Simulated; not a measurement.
# Sharvin conductance of Rh (Fm-3m)

Wanted: the ballistic conductance of Rh (Fm-3m) along low-index directions, as a figure of merit for narrow wires.

Calculated with an electronic-structure code; plane-wave DFT, LDA, PAW files; ballistic transport by layer matching (Landauer), zero bias.

## (1) Set-up

Symmetry: Fm-3m, No. 225, cubic system. Conventional cell: a = 3.796 Å, b = 3.796 Å, c = 3.796 Å, α = 90.00°, β = 90.00°, γ = 90.00°. Nearest to Rh lie 12 Rh at 2.68 Å.

Coordinates:

```cif
data_structure
_symmetry_space_group_name_H-M 'P 1'
_symmetry_Int_Tables_number 1
_cell_length_a 2.6840
_cell_length_b 2.6840
_cell_length_c 2.6840
_cell_angle_alpha 60.000
_cell_angle_beta 60.000
_cell_angle_gamma 60.000
_cell_volume 13.67
loop_
_atom_site_label
_atom_site_type_symbol
_atom_site_fract_x
_atom_site_fract_y
_atom_site_fract_z
_atom_site_occupancy
Rh1 Rh 0.00000 0.00000 0.00000 1
```

## (2) Ground state

A single point of the primitive cell comes first: the pressure and the density of states show where the cell and the Fermi level stand, and the states by energy give velocity sums over the whole Fermi surface.

Input file input.yaml:

```yaml
crystal:
  lattice:
    - [0.0, 1.89785, 1.89785]
    - [1.89785, 0.0, 1.89785]
    - [1.89785, 1.89785, 0.0]
  atoms:
    - { symbol: Rh, position: [0.0, 0.0, 0.0] }
hamiltonian:
  xc: lda
scf:
  occupations: { method: fermi_dirac, width: 0.1 }
kpoints:
  mp_grid: { grid: [18, 18, 18] }
output:
  states_by_energy: { minimum_broadening: 0.025 }
  dos: { projected: false, e_range: [-8, 6], de: 0.05 }
  forces: true
  stress: true
  write_potential: true
  write_density: true
  volumetric_format: npy
  elf: true
```

Run with:

```console
$ dft run input.yaml --threads 2 --pin off --max-ram 4096MiB --backend cpu --events-out ev --progress --plain --runs-dir out
```

Numbers of over 12 decimals in the logs are rounded to 6 here.

The program printed:

```text
Engine: dft, aarch64-unknown-linux-gnu
Pseudopotentials: kind: paw
Pseudopotential: Rh, paw, valence charge 17, recommended cutoff 420 eV (normal), Rh.paw
Functional definition: SPW92
  exchange = slater_x
  correlation = pw_c
Crystal: 1 atoms, lattice volume = 13.671 Å³
Basis set: ecut = 420 eV, 283 PW (Γ)
Bands: 13, of which v1, the nominal top of the filled ones, is band 9 counted from 1 (8 counted from 0)
Symmetry: 48 space group operations
Space group: Fm-3m (ITA 225), of the structure as read, at distance tolerance 2.4e-5 Å
k-points: 195 of 5832
Non-local potential: Rh, projectors of the file, l = 0: 3, l = 1: 2, l = 2: 2, l = 3: 1
PAW form: soft (Blöchl's): semilocal exchange-correlation on the pseudo side does not see the compensation charge
PAW frozen core: Rh, regenerated for the run's functional, and the local potential with it (the file was generated under x = pbe(κ = 0.804, μ = 0.219515), c = pbe(β = 0.066725))
PAW one-centre angular grid: Rh, 590 points (default); XC on 64 Gauss nodes
Initial density: superposition of atomic densities (neutral atoms: chi_scale 0, normalization atom), corrected by the library's trained network
Initial wavefunctions: pseudopotential atomic-orbital guess
Functional: x = slater, c = lda
SCF iter   1: F=—  HF=-6278.659178 eV  |F-HF|=—  |Δ(HF+E_count)|=         —  Δρ=1.08e-2  dr2=9.34e-3  ethr=1.77e-3  ⟨swp⟩=4.7  Hψ=13813  notcnv=0
preconditioner: auto → none  [metal: Δε(μ)=0.007 eV  Ē_g=13.992 eV  σ=0.100 eV  W_gap=0.02  n_scr=0 (ndim 8)  ℏωp=30.1 eV  f_vac=0.000  D(μ)=1.29/eV (n_scr^D=14)]
SCF iter   2: F=—  HF=-6278.656795 eV  |F-HF|=—  |Δ(HF+E_count)|=   2.38e-3  Δρ=4.95e-3  dr2=1.29e-3  ethr=5.50e-5  ⟨swp⟩=2.5  Hψ=5141  notcnv=0
SCF iter   3: F=—  HF=-6278.656469 eV  |F-HF|=—  |Δ(HF+E_count)|=   3.26e-4  Δρ=2.46e-3  dr2=1.45e-4  ethr=7.61e-6  ⟨swp⟩=2.6  Hψ=3969  notcnv=0
SCF iter   4: F=—  HF=-6278.656440 eV  |F-HF|=—  |Δ(HF+E_count)|=   2.91e-5  Δρ=1.22e-4  dr2=4.58e-7  ethr=8.54e-7  ⟨swp⟩=2.0  Hψ=2730  notcnv=0
SCF iter   5: F=—  HF=-6278.656441 eV  |F-HF|=—  |Δ(HF+E_count)|=   7.07e-7  Δρ=4.14e-5  dr2=4.96e-8  ethr=2.70e-9  ⟨swp⟩=2.5  Hψ=3924  notcnv=0
SCF iter   6: F=-6278.656441 eV  HF=-6278.656441 eV  |F-HF|=4.91e-10  |Δ(HF+E_count)|=   1.43e-8  Δρ=6.13e-6  dr2=9.16e-10  ethr=2.92e-10  ⟨swp⟩=5.5  Hψ=13378  notcnv=0
SCF 1 converged in 6 iterations: F = -6278.656441 eV  dr2 = 9.16e-10
  greatest PAW one-centre occupation: 1.000 electrons in one spin orbital (limit 2), on the Rh atom at site 0 (counted from 0), in its partial waves of l = 0
NSCF: frozen V_eff on 8 k-points
SCF converged after 6 iterations
Free energy (F): -6278.656441 eV
Harris-Foulkes:  -6278.656441 eV  (|F-HF|=4.91e-10)
Internal energy: -6278.613033 eV  (E = F + TS)
E sigma→0 (E₀):  -6278.634737 eV
Entropy (-TS):   -0.043408 eV (-43.408 meV/atom)
Fermi energy:    22.222459 eV
--- Per-component energies (eV) ---
  E_band       = -87.721165
  E_kinetic    = 573.479874
  E_local      = -1560.969239  (includes V_loc(G=0)·N_el)
  E_nonlocal   = 360.191568
  E_hartree    = 545.901692
  E_xc         = -220.708137
  E_vxc        = -278.279642  (∫ρ·V_xc dr)
  E_paw        = -3463.775810  (= ΣΔE_a)
  E_vpaw       = -273.948403  (= ΣTr[D̂ρ^β])
  E_aug_tail   = 0.000736  (compensation charges beyond the density's cutoff)
  E_ewald      = -2513.356200
  E_core_change = 0.622482  (= ΣΔE_core)
  E_smearing   = -0.043408  (= −TS)
  E_closure    = -0.000000  (closes the sum)
  Σ components = -6278.656441   (vs F -6278.656441, Δ=0.00e0)
--- Forces (eV/Å), atoms counted from 1 ---
  atom   1  Rh     0.00000000    -0.00000000    -0.00000000
  max |Σ_I F_I| component: 3.12e-31 eV/Å
--- Stress (GPa, compression-positive) ---
       -9.369223       0.000000       0.000000
        0.000000      -9.369223      -0.000000
        0.000000       0.000000      -9.369223
  P = ⅓ Tr σ = -9.3692 GPa (-93.692 kbar)
--- Band table (eV; the first three rows and the last of 195) ---
  k-point 0: bands = [... 5 lower, 19.0929, 19.0929, 19.0929, 21.2337, 21.2337, 38.0110, 43.3164, 43.3164]
  k-point 1: bands = [... 5 lower, 19.0369, 19.1427, 19.1427, 21.2057, 21.2057, 38.1928, 42.6744, 43.5010]
  k-point 2: bands = [... 5 lower, 18.8968, 19.2729, 19.2729, 21.1451, 21.1451, 38.6808, 41.2979, 44.0320]
  k-point 194: bands = [... 5 lower, 17.9225, 18.8531, 21.0827, 23.2353, 31.0671, 32.5444, 33.3763, 34.9658]
```

Wall time 1.8 min (2 threads of Arm Neoverse V1, shared host); peak memory 0.98 GiB; 3.3 min of CPU time.

Numbers from this step:

| Item | Value |
| --- | --- |
| free energy | -6278.6564 eV |
| energy at zero smearing | -6278.6347 eV |
| Fermi energy | 22.22 eV |
| pressure | -9.369 GPa |

The density of states has structure finer than the step of the table below, so its rows give means over 0.5 eV, whole bins alone (the curve runs from -8 to 6 eV). Peaks (eV: height): -5.40: 2.28, -4.20: 1.47, -2.70: 2.90, -2.15: 1.62, -1.20: 1.73, 0.50: 2.32.

Cut short of the highest computed levels, where the bands run out. Table of density of states by energy, zero at the Fermi level; means over each step:

```csv
energy (eV),density of states (states/eV a cell)
-7.5,0.0521
-7.0,0.0837
-6.5,0.150
-6.0,0.878
-5.5,1.85
-5.0,1.60
-4.5,1.16
-4.0,1.28
-3.5,1.37
-3.0,1.99
-2.5,1.65
-2.0,1.31
-1.5,1.43
-1.0,1.40
-0.5,1.18
0.0,1.30
0.5,1.87
1.0,0.559
1.5,0.232
2.0,0.235
2.5,0.239
3.0,0.244
3.5,0.248
4.0,0.245
4.5,0.236
5.0,0.226
5.5,0.213
```

ELF in the ac plane of the conventional cell at fractional y = 0.000, with atoms of Rh within 0.2 Å of it. It is the smooth field of the valence electrons, not physical close to the nuclei.

Ten even steps from '_' (0.18) to '@' (0.77), each cell a mean:
```
@@@@##--____________..++%%@@
%%##==..____________..--**%%
++==::....________......--++
............----::..........
______..::==####**--....____
______..==##@@@@%%**::______
______..++%%@@@@@@##--______
______..++%%@@@@@@##--______
______..--**%%%%##==..______
____......--++++==::....____
--::......................--
##**--....__________..::==##
@@%%**::____________..==##@@
@@@@##--____________..++%%@@
```
Columns run along a (3.8 Å), rows up along c (3.8 Å), edges of the conventional cell, whose origin can differ from the input's. Atoms in or near the plane, at fractional coordinates: Rh at (0.00, 0.00), Rh at (0.50, 0.50).

Electrostatic potential energy in the ac plane of the conventional cell at fractional y = 0.000, with atoms of Rh within 0.2 Å of it. With pseudopotentials it is smooth inside the atoms' cores, unlike the true potential.

Values in eV, 14 rows by 14 columns, each cell a mean:
```
-72 -61 -33   2  20  24  25  25  25  23  15 -12 -46 -68
-51 -39 -15  11  21  23  24  24  24  23  18   1 -25 -46
-16  -7   7  18  21  21  20  19  20  21  21  15   1 -12
 14  16  20  21  18  11   2  -1   6  15  20  21  18  15
 23  23  22  20   7 -15 -33 -38 -27  -5  15  21  23  23
 25  25  23  16  -7 -39 -61 -66 -54 -27   6  20  24  25
 25  25  23  14 -16 -51 -72 -74 -66 -38  -1  19  24  25
 25  25  23  15 -12 -46 -68 -72 -61 -33   2  20  24  25
 24  24  23  18   1 -25 -46 -51 -39 -15  11  21  23  24
 19  20  21  21  15   1 -12 -16  -7   7  18  21  21  20
 -1   6  15  20  21  18  15  14  16  20  21  18  11   2
-38 -27  -5  15  21  23  23  23  23  22  20   7 -15 -33
-66 -54 -27   6  20  24  25  25  25  23  16  -7 -39 -61
-74 -66 -38  -1  19  24  25  25  25  23  14 -16 -51 -72
```
Columns run along a (3.8 Å; values clipped at the 3rd and 97th percentile), rows up along c (3.8 Å), edges of the conventional cell, whose origin can differ from the input's. Atoms in or near the plane, at fractional coordinates: Rh at (0.00, 0.00), Rh at (0.50, 0.50).

Valence density in the ac plane of the conventional cell at fractional y = 0.000, with atoms of Rh within 0.2 Å of it. It is the smooth field of the valence electrons, not physical close to the nuclei.

Values in e/Å³, 14 rows by 14 columns, each cell a mean:
```
13  9  4  1  0  0  0  0  0  0  1  2  6 11
 7  5  2  1  0  0  0  0  0  0  0  1  3  6
 3  2  1  0  0  0  0  0  0  0  0  1  1  2
 1  1  0  0  0  1  1  1  1  1  0  0  0  1
 0  0  0  0  1  2  4  5  4  2  1  0  0  0
 0  0  0  1  2  5  9 11  8  4  1  0  0  0
 0  0  0  1  3  7 13 14 11  5  1  0  0  0
 0  0  0  1  2  6 11 13  9  4  1  0  0  0
 0  0  0  0  1  3  6  7  5  2  1  0  0  0
 0  0  0  0  1  1  2  3  2  1  0  0  0  0
 1  1  1  0  0  0  1  1  1  0  0  0  1  1
 5  4  2  1  0  0  0  0  0  0  0  1  2  4
11  8  4  1  0  0  0  0  0  0  1  2  5  9
14 11  5  1  0  0  0  0  0  0  1  3  7 13
```
Columns run along a (3.8 Å), rows up along c (3.8 Å), edges of the conventional cell, whose origin can differ from the input's. Atoms in or near the plane, at fractional coordinates: Rh at (0.00, 0.00), Rh at (0.50, 0.50).

The pressure of -9.4 GPa shows that this functional would shrink the cell, by an amount that the stiffness sets; the lattice is kept as given.

## (3) Current along the normal of (100)

The cell is set up so that its first two vectors span the (100) plane. A perfect crystal passes every channel, so the count of right-moving states at the Fermi level is the result. The mesh across the current, 30×30, is finer than the density's, because channels open and close sharply across the zone. Energies from -0.27 to 0.27 eV in steps of 0.036 eV cover the slope of the Fermi function at 300 K, so the program can form a conductance.

System of this step: Rh. The structure is cubic, space group Fm-3m (No. 225). Conventional cell: a = 3.796 Å, b = 3.796 Å, c = 3.796 Å, α = 90.00°, β = 90.00°, γ = 90.00°. Rh has 12 Rh at 2.68 Å nearest. built on the (1 0 0) plane.

Input file input.yaml:

```yaml
crystal:
  lattice:
    - [2.6839652093, 0.0, 0.0]
    - [0.0, 2.6839652093, 0.0]
    - [0.0, 0.0, 3.7957]
  atoms:
    - { symbol: Rh, position: [0.0, 0.0, 0.0] }
    - { symbol: Rh, position: [0.5, 0.5, 0.5] }
hamiltonian:
  xc: lda
scf:
  occupations: { method: fermi_dirac, width: 0.1 }
kpoints:
  mp_grid: { grid: [15, 15, 11] }
output:
  transmission:
    leads: [[0, 0]]
    kmesh: [30, 30]
    e_range: [-0.27, 0.27]
    de: 0.036
```

The program printed:

```text
[...]
Crystal: 2 atoms, lattice volume = 27.343 Å³
Basis set: ecut = 420 eV, 537 PW (Γ)
Bands: 21, of which v1, the nominal top of the filled ones, is band 17 counted from 1 (16 counted from 0)
Symmetry: 32 space group operations
[...]
k-points: 216 of 2475
[...]
SCF iter   1: F=—  HF=-12557.316644 eV  |F-HF|=—  |Δ(HF+E_count)|=         —  Δρ=1.06e-2  dr2=1.78e-2  ethr=1.77e-3  ⟨swp⟩=4.8  Hψ=17623  notcnv=0
[...]
SCF iter   6: F=-12557.312614 eV  HF=-12557.312614 eV  |F-HF|=4.00e-11  |Δ(HF+E_count)|=   1.83e-9  Δρ=1.04e-6  dr2=7.22e-11  ethr=1.80e-11  ⟨swp⟩=1.0  Hψ=13145  notcnv=0
the search or the solves at the SCF's close seem to have found levels that the self-consistency loop had missed (the run counts 1). By its estimate they hold under 1e-12 electrons; where the run keeps them, the occupations were computed again with them
SCF 1 converged in 6 iterations: F = -12557.312614 eV  dr2 = 7.22e-11
[...]
transmission: 98 of 952 steps passed
transmission: 196 of 952 steps passed
[...]
transmission: 952 of 952 steps passed
SCF converged after 6 iterations
Free energy (F): -12557.312614 eV
[...]
Internal energy: -12557.225444 eV  (E = F + TS)
E sigma→0 (E₀):  -12557.269029 eV
Entropy (-TS):   -0.087170 eV (-43.585 meV/atom)
Fermi energy:    22.224715 eV
[...]
--- Band table (eV; the first three rows and the last of 216) ---
  k-point 0: bands = [... 13 lower, 19.0945, 21.2343, 21.2354, 22.8004, 23.2329, 23.2329, 25.4240, 34.4884]
  k-point 1: bands = [... 13 lower, 19.1514, 21.1535, 21.2639, 22.7649, 23.0977, 23.0977, 24.9708, 35.0325]
  k-point 2: bands = [... 13 lower, 19.3238, 20.9265, 21.3477, 22.6622, 22.7279, 22.7279, 23.8814, 36.3717]
  k-point 215: bands = [... 13 lower, 18.7603, 21.0577, 21.0730, 23.1570, 23.1586, 30.6747, 31.3359, 31.6578]
--- Transmission ---
  basis      : 69 plane waves across, 7 finite elements along
  points     : 136, standing for a mesh of 30 x 30
  filling    : by the input's occupations and mesh, since the crystals that have channels conduct as metals do. If one of these is a semiconductor, that mesh has misplaced its level
  energies   : 16 from -0.270000 to 0.270000 eV about the Fermi level, 0.036000 eV apart; the leads are filled to 0.000000 eV, and channels, transmission and decay are at 0.018000 eV
  crystal 0  : Rh2, at the sites [0, 0], period 3.7957 Å: whole cells are its period
    offset         : up to 0.0000 Å between an atom of the period and one for which it stands
    filled         : 6.3 meV under the level at which it is neutral
    channels       : 2.182222e0 a spin
    conductance    : 2.3275e15 S/m² at 300 K; may be off by some 0.0 % by where its bands' edges are placed, 4.0 % from the k-mesh, 0.3 % from the distance to neutral
    slowest decay  : 0.0034 /Å at (0.4000, 0.3333)
```

The job ended after 2 min (2 threads; peak memory 0.35 GiB; 2.3 min of CPU time).

Numbers from this step:

```yaml
free_energy: -12557.3126 eV
energy_at_zero_smearing: -12557.2690 eV
cell_area: 7.204 Å²
ballistic_conductance_of_the_lead: 2.33e15 S/m²
estimated_errors_of_the_lead_s_conductance: 0, 4, 0.3 % (band edges, k-mesh, distance from neutral)
lead_conductance_per_cell: 2.164 G₀
```

Per spin. Table of open channels, zone mean, lead by energy, zero at the Fermi level:

```csv
energy (eV),"open channels, zone mean, lead"
-0.270,2.11
-0.234,2.11
-0.198,2.14
-0.162,2.20
-0.126,2.21
-0.090,2.16
-0.054,2.09
-0.018,2.14
0.018,2.18
0.054,2.22
0.090,2.26
0.126,2.28
0.162,2.31
0.198,2.34
0.234,2.41
0.270,2.42
```

Open channels over k1 and k2. At -0.0180 eV from the Fermi level (the log's summary may quote the solved energy on the other side of it).

Ten even steps from '0' (0.00) to '9' (4.00), each cell a mean:
```
999754202245558985554220245799
987752152223555755532225125778
555544576666688588666667544555
442152233333668886633333225124
102472344444455555444444327420
022372444444445554444444427322
432272444444444444444444427223
444272444444466666444444427244
444477444445777777754444477444
774498444447789998774444489447
998469444447799999774444496489
884499444447799999774444499448
444487444446778887764444478444
444273444444577777544444437244
442272444444444444444444427224
122272444444444444444444427222
002572444444444444444444427520
432062233333556665533333226023
444444555555799699755555544444
977742062223555555532226024777
998743212234447974443221234789
999944400444449994444400444999
```
Columns: k1 (b1) from -0.5 to 0.467; rows upwards: k2 (b2) from -0.5 to 0.467.

K parallel (0, 0); listed up to 1.5 Å⁻¹. Table of Im kz of the slowest decaying states by energy, zero at the Fermi level:

```csv
energy (eV),decay 1 (Å⁻¹),decay 2 (Å⁻¹)
-0.270,0.422,0.738
-0.234,0.431,0.741
-0.198,0.440,0.744
-0.162,0.449,0.747
-0.126,0.458,0.749
-0.090,0.467,0.752
-0.054,0.475,0.755
-0.018,0.483,0.757
0.018,0.491,0.760
0.054,0.498,0.762
0.090,0.506,0.765
0.126,0.513,0.767
0.162,0.521,0.769
0.198,0.528,0.772
0.234,0.535,0.774
0.270,0.541,0.776
```

The program's largest error estimate for it is 4 %, from the k-mesh.

By hand: G/A = G0 N/A = 7.748×10⁻⁵ S × 2.164 / 7.204×10⁻²⁰ m² = 2.33×10¹⁵ S/m², with N the thermal mean of the channels per spin.

[end of part 1 of 3]

[Logs are printed without paths, hosts, clocks, repeated set-up lines and the standing remarks that a program may print on its own settings, such as how far it seeks lower states.]

[Hosts, paths, dates, database ids (printed as entryN), source tags and the programs' standing remarks are cut or masked in the printed files.]
